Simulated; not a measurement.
# SiO2 (P3_121): Si_i (8-fold void), q = 0, part 2 of 2

Aim: the structure, spin and electronic states of Si_i (8-fold void) in SiO2 (P3_121) with charge 0. The model is a cell of 72 host atoms with 1 Si put in.

Plane-wave PAW DFT, r2SCAN; relaxation and single points of a defect supercell.

So far: Starting point; Relaxing the atoms, r2SCAN.

### 3. Levels and charges at this geometry

Level of this step: plane-wave PAW DFT, r2SCAN; single point of a neutral defect supercell on the structure relaxed with r2SCAN; PAW set soft_1.

Defect states can disperse in a cell of this size, so the energy is taken again at a 2×2×2 shifted mesh, on the relaxed structure. This run also reports how far each state near the gap is spread.

The sampling is now a 2×2×2 shifted mesh.

Input file q0.point/input.yaml:

```yaml
crystal:
  checkpoint: "../q0.relax.run"
  host: checkpoint
basis:
  ecutwfc: 500
  xc_grid: 2
hamiltonian:
  xc: r2scan
  pseudopotentials: { kind: paw, paw: { folder: soft_1 } }
kpoints:
  mp_grid: { grid: [2, 2, 2], shift: [0.5, 0.5, 0.5] }
scf:
  occupations: { method: fermi_dirac, width: 0.01 }
  max_iter: 80
output:
  forces: true
  eigenvalues: true
  charged_corrections:
    epsilon: [2.49, 2.49, 2.52]
    static_epsilon: [4.64, 4.64, 4.86]
    defect_position: [1.0, 0.173454, 0.083333]
  eigenstates: { localisation: true }
  populations: true
  band_densities: [{ bands: [v1, v1] }, { bands: [c1, c1] }]
  write_density: true
  write_potential: true
  volumetric_format: npy
checkpoint:
  read: "../q0.relax.run"
  write: "../q0.point.run"
  compress: false
  write_wavefunctions: false
  write_every: 100000
```

Run with:

```
dft run input.yaml --threads 8 --pin off --max-ram 22609MiB --backend cpu --events-out ev --progress --plain --runs-dir out
```

Numbers of over 12 decimals in the logs are rounded to 6 here.

Log:

```text
[...]
crystal.checkpoint: the structure is that of <dir>, a `relax` run, at its step 15: its result, under r2scan at a charge of 0 e; 73 atoms read, 0 with a starting moment; crystal.structure_sha256 for this input is
[...]
Crystal: 73 atoms, lattice volume = 908.797 Å³
Basis set: ecut = 500 eV, 23025 PW (Γ), exchange–correlation on 144×144×160 points (8 copies of the dense FFT grid, shifted against one another)
Bands: 267, of which v1, the nominal top of the filled ones, is band 194 counted from 1 (193 counted from 0)
Symmetry: 1 space group operations
[...]
k-points: 4 of 8 (time reversal used)
[...]
SCF iter   5: F=-43354.928271 eV  HF=-43354.928271 eV  |F-HF|=9.37e-9  |Δ(HF+E_count)|=   4.77e-8  Δρ=1.73e-6  dr2=2.04e-8  dr2_τ=2.40e-9  ethr=2.58e-11  ⟨swp⟩=14.2  Hψ=8251  notcnv=0
SCF 1 converged in 5 iterations: F = -43354.928271 eV  dr2 = 2.04e-8
[...]
SCF converged after 5 iterations
Free energy (F): -43354.928271 eV
[...]
Internal energy: -43354.928271 eV  (E = F + TS)
E sigma→0 (E₀):  -43354.928271 eV
Fermi energy:    7.074787 eV
[...]
--- Forces (eV/Å), atoms counted from 1 ---
  atom   1  Si     0.01385304    -0.00002487    -0.00977934
  atom   2  Si    -0.00682779    -0.00783851    -0.00307647
  [... 3 atoms left out ...]
  atom   6  O      0.00372143     0.00225352    -0.02072407
  atom   7  O     -0.00723870    -0.00331229     0.00211709
  [... 3 atoms left out ...]
  atom  11  Si    -0.00551920    -0.00596111     0.00165634
  [... 1 atom left out ...]
  atom  13  O      0.00304040    -0.00475569     0.00992291
  [... 25 atoms left out ...]
  atom  39  Si    -0.00037717    -0.00478024     0.01001966
  [... 4 atoms left out ...]
  atom  44  O      0.01102225     0.00702926     0.00562151
  [... 9 atoms left out ...]
  atom  54  O      0.00729216     0.00111380     0.00996872
  [... 4 atoms left out ...]
  atom  59  O      0.00339202     0.00019325    -0.01081340
  [... 13 atoms left out ...]
  atom  73  Si    -0.01398206     0.01369209     0.00299850
  max |Σ_I F_I| component: 1.78e-3 eV/Å
--- Band table (eV) ---
[...]
[... further k-points left out ...]
--- Löwdin populations: 73 sites ---
  site symbol       q [e]
     0     Si      2.4424
     1     Si      2.2271
  [... 3 atoms left out ...]
     5      O      6.7197
     6      O      6.8002
  [... 3 atoms left out ...]
    10     Si      2.2272
  [... 1 atom left out ...]
    12      O      6.7780
  [... 25 atoms left out ...]
    38     Si      2.4413
  [... 4 atoms left out ...]
    43      O      6.7780
  [... 9 atoms left out ...]
    53      O      6.7198
  [... 4 atoms left out ...]
    58      O      6.8002
  [... 13 atoms left out ...]
    72     Si      3.5363
  spilling = 0.013715 (of n_electrons = 388.000000)
--- Band densities, each state counted as filled ---
  window                                       electrons  max residual (eV)  cut levels
  bands: [v1, v1]                               2.000000             1.4e-9           0
  bands: [c1, c1]                               2.000000             2.1e-4           0
```

Wall time 69 s (8 threads of Arm Neoverse V2, shared host); peak memory 5.5 GiB.

Under r2SCAN at a 2×2×2 shifted mesh the largest force component on this structure is 0.02 eV/Å.

From eigenstates.tsv, first k-point; energies on the run's zero. The participation number counts the atoms that a state is spread over, of 73; bands count from 0.

| spin | band | energy (eV) | occupation | participation | largest share on | share |
| --- | --- | --- | --- | --- | --- | --- |
| both | 188 | 2.271 | 2.00 | 14.9 | O18 | 0.19 |
| both | 189 | 2.299 | 2.00 | 16.2 | O60 | 0.18 |
| both | 190 | 2.512 | 2.00 | 9.0 | O18 | 0.23 |
| both | 191 | 2.558 | 2.00 | 8.3 | O60 | 0.23 |
| both | 192 | 3.517 | 2.00 | 6.7 | Si73 | 0.32 |
| both | 193 | 5.467 | 2.00 | 5.9 | Si73 | 0.36 |
| both | 194 | 8.690 | 0.00 | 5.6 | Si73 | 0.39 |
| both | 195 | 9.322 | 0.00 | 10.1 | Si73 | 0.28 |
| both | 196 | 9.945 | 0.00 | 46.7 | Si73 | 0.09 |
| both | 197 | 10.461 | 0.00 | 62.1 | Si73 | 0.03 |
| both | 198 | 10.529 | 0.00 | 59.4 | O9 | 0.04 |

Under r2SCAN at the first k-point of a 2×2×2 shifted mesh, the highest filled state is spread over 6 of 73 atoms, and the lowest empty one, 3.22 eV above it, is spread over 6 of 73 atoms.

Löwdin populations of the atoms near the centre, and their excess over far atoms of the same element, which can also hold differences between inequivalent host sites (the log counts sites from 0):

| atom | distance from the centre (Å) | electrons | excess |
| --- | --- | --- | --- |
| Si73 | 0.25 | 3.536 | 1.334 |
| O6 | 2.07 | 6.720 | -0.071 |
| O54 | 2.07 | 6.720 | -0.071 |
| Si1 | 2.35 | 2.442 | 0.240 |
| Si39 | 2.35 | 2.441 | 0.239 |
| O7 | 2.54 | 6.800 | 0.009 |
| O59 | 2.54 | 6.800 | 0.009 |
| O13 | 2.77 | 6.778 | -0.013 |

Smooth density of the highest filled band in the ab plane at fractional z = 0.083, through the centre, with atoms of O and Si within 0.45 Å of it.

Values in Å⁻³, 13 rows by 16 columns, each cell a mean:
```
0.00 0.00 0.00 0.00 0.00 0.00 0.00 0.00 0.00 0.00 0.00 0.00 0.06 0.03 0.00 0.00
0.00 0.00 0.00 0.00 0.00 0.00 0.00 0.00 0.00 0.00 0.00 0.01 0.03 0.01 0.00 0.00
0.00 0.00 0.00 0.00 0.00 0.00 0.00 0.00 0.00 0.00 0.00 0.01 0.00 0.00 0.00 0.00
0.00 0.00 0.00 0.00 0.00 0.00 0.00 0.00 0.00 0.00 0.00 0.00 0.00 0.00 0.00 0.00
0.00 0.00 0.00 0.00 0.00 0.00 0.00 0.00 0.00 0.00 0.00 0.00 0.00 0.00 0.00 0.00
0.00 0.00 0.00 0.00 0.00 0.00 0.01 0.01 0.00 0.00 0.00 0.00 0.00 0.00 0.00 0.00
0.00 0.00 0.00 0.00 0.01 0.05 0.07 0.01 0.00 0.00 0.00 0.00 0.00 0.00 0.00 0.00
0.00 0.00 0.01 0.00 0.09 0.07 0.01 0.00 0.00 0.00 0.00 0.00 0.00 0.00 0.00 0.00
0.01 0.05 0.06 0.02 0.01 0.00 0.00 0.00 0.00 0.00 0.00 0.00 0.00 0.00 0.00 0.00
0.03 0.17 0.16 0.05 0.00 0.00 0.00 0.00 0.00 0.00 0.00 0.00 0.00 0.00 0.03 0.03
0.04 0.12 0.06 0.04 0.01 0.00 0.00 0.00 0.00 0.01 0.01 0.03 0.01 0.05 0.16 0.08
0.01 0.01 0.02 0.06 0.02 0.01 0.00 0.00 0.00 0.04 0.11 0.11 0.02 0.12 0.17 0.05
0.00 0.00 0.00 0.00 0.00 0.00 0.00 0.00 0.00 0.02 0.01 0.00 0.02 0.04 0.03 0.00
```
Columns run along a (9.8 Å), rows up along b (9.8 Å). Atoms in or near the plane, at fractional coordinates: O at (0.33, 0.44), O at (0.23, 0.13), O at (0.30, 0.91), O at (0.20, 0.62), O at (0.80, 0.42), O at (0.67, 0.11), O at (0.77, 0.90), O at (0.70, 0.61), Si at (0.00, 0.20).

Smooth density of the lowest empty band in the ab plane at fractional z = 0.083, through the centre, with atoms of O and Si within 0.45 Å of it.

Ten steps, logarithmic in the rise over the least value, from '_' (0.00 Å⁻³) to '@' (0.21 Å⁻³), each cell a mean:
```
--::..____________..________....__________..--::..--====
::..____________....______________________--**==__..::::
______________..::..________________..::--==++--____....
____________________________________::----..::__________
__________________________________..::::..______________
______________......______________......________________
____________......__________________..__________________
________________________________________________________
__________::--..________......________....______________
________--++==..______........______..::..______________
________::--..________::::::..__________________________
__....__......__....::==--::..____________..____________
::::----====::::******++--..____________....__....____..
====++++**++::**@@##++--..____________..____--==::__..--
****####**++::++**::__..__________________--++==..::==++
%%%%%%%%##++::....________________________::::..--++**##
@@@@@@%%**++::______________________________::==++**%%@@
@@@@%%**==--::____________________________..--++##%%@@@@
****==::..__..____....__________....____....--**##@@@@%%
**##**++....--::--::....______......__++**----**##%%##++
@@@@##++..++++----::....____....::--==%%%%----++**==++%%
@@%%**--::++==........______..::==****##++..--==::++%%@@
%%**==....--..______________..::====::::....::..--**%%%%
**==::______________________..::::..______....__--++****
```
Columns run along a (9.8 Å), rows up along b (9.8 Å). Atoms in or near the plane, at fractional coordinates: O at (0.33, 0.44), O at (0.23, 0.13), O at (0.30, 0.91), O at (0.20, 0.62), O at (0.80, 0.42), O at (0.67, 0.11), O at (0.77, 0.90), O at (0.70, 0.61), Si at (0.00, 0.20).

Electrostatic potential energy in the ab plane at fractional z = 0.083, through the centre, with atoms of O and Si within 0.45 Å of it. With pseudopotentials it is smooth inside the atoms' cores, unlike the true potential.

Ten even steps from '0' (-33 eV) to '9' (11 eV), each cell a mean:
```
9999876531499999998765469999
9999876200499999998740049999
9999885002799999999710179999
9999987447899999999733688999
9999988767899999999877778999
9999987667899999999876678999
9999876678999999998766789999
9999852378999999998524899999
9999400288999999995002899999
9997101588899999971005889999
9998436778899999983357789999
9999876665469999998766778999
9999876620059999998665214999
9998877400179999988761004999
9988888513799999998850028999
8888888767899999999874578998
5567887667899999999877778887
1027875568999999998766678863
5137876568999999998766788731
4158862138999999996337888513
2589820049999999960017888511
7899721378999999820047788766
9999866778999999842566678888
9999886677899999988755689999
```
Columns run along a (9.8 Å; values clipped at the 3rd and 97th percentile), rows up along b (9.8 Å). Atoms in or near the plane, at fractional coordinates: O at (0.33, 0.44), O at (0.23, 0.13), O at (0.30, 0.91), O at (0.20, 0.62), O at (0.80, 0.42), O at (0.67, 0.11), O at (0.77, 0.90), O at (0.70, 0.61), Si at (0.00, 0.20).

### 4. What came out

* charge: 0
* total moment: none, the run has no spin polarisation
* energy gained in the first finished relaxation of this state as set up: 7.28 eV, from the start as set up
* largest displacement from the places given at the start: 0.43 Å
* neighbours of Si73: O 1.92, O 1.92, Si 2.40, Si 2.40, O 2.70, O 2.70 Å
* highest filled state at the first k-point: spread over 6 of 73 atoms
* lowest empty state at the first k-point: 3.22 eV above it, spread over 6 of 73 atoms

At charge 0 the cell relaxes by 7.28 eV from its start (a figure that depends in part on that start) in its first finished relaxation; after the last one (r2SCAN) atoms stand up to 0.43 Å from the places given at the start; at the first k-point the highest filled state is spread over 6 of 73 atoms and the lowest empty one lies 3.22 eV above it. The energy fell by 7.276 eV from the randomly displaced start; against the sites as typed, O13 ends farthest off, by 0.43 Å, once the mean shift is taken out. Limits: r2SCAN makes the gap too small and tends to spread out bound carriers.

[Logs are printed without paths, hosts, clocks, repeated set-up lines and the standing remarks that a program may print on its own settings, such as how far it seeks lower states.]

[Hosts, paths, dates, database ids (printed as entryN), source tags and the programs' standing remarks are cut or masked in the printed files.]

[A defect's name tells the site on which it was built; relaxed atoms can leave that site.]

[For some hosts the program warned that the k-mesh of the response run may be too coarse for force constants and the static dielectric constant; such warnings are not shown here.]
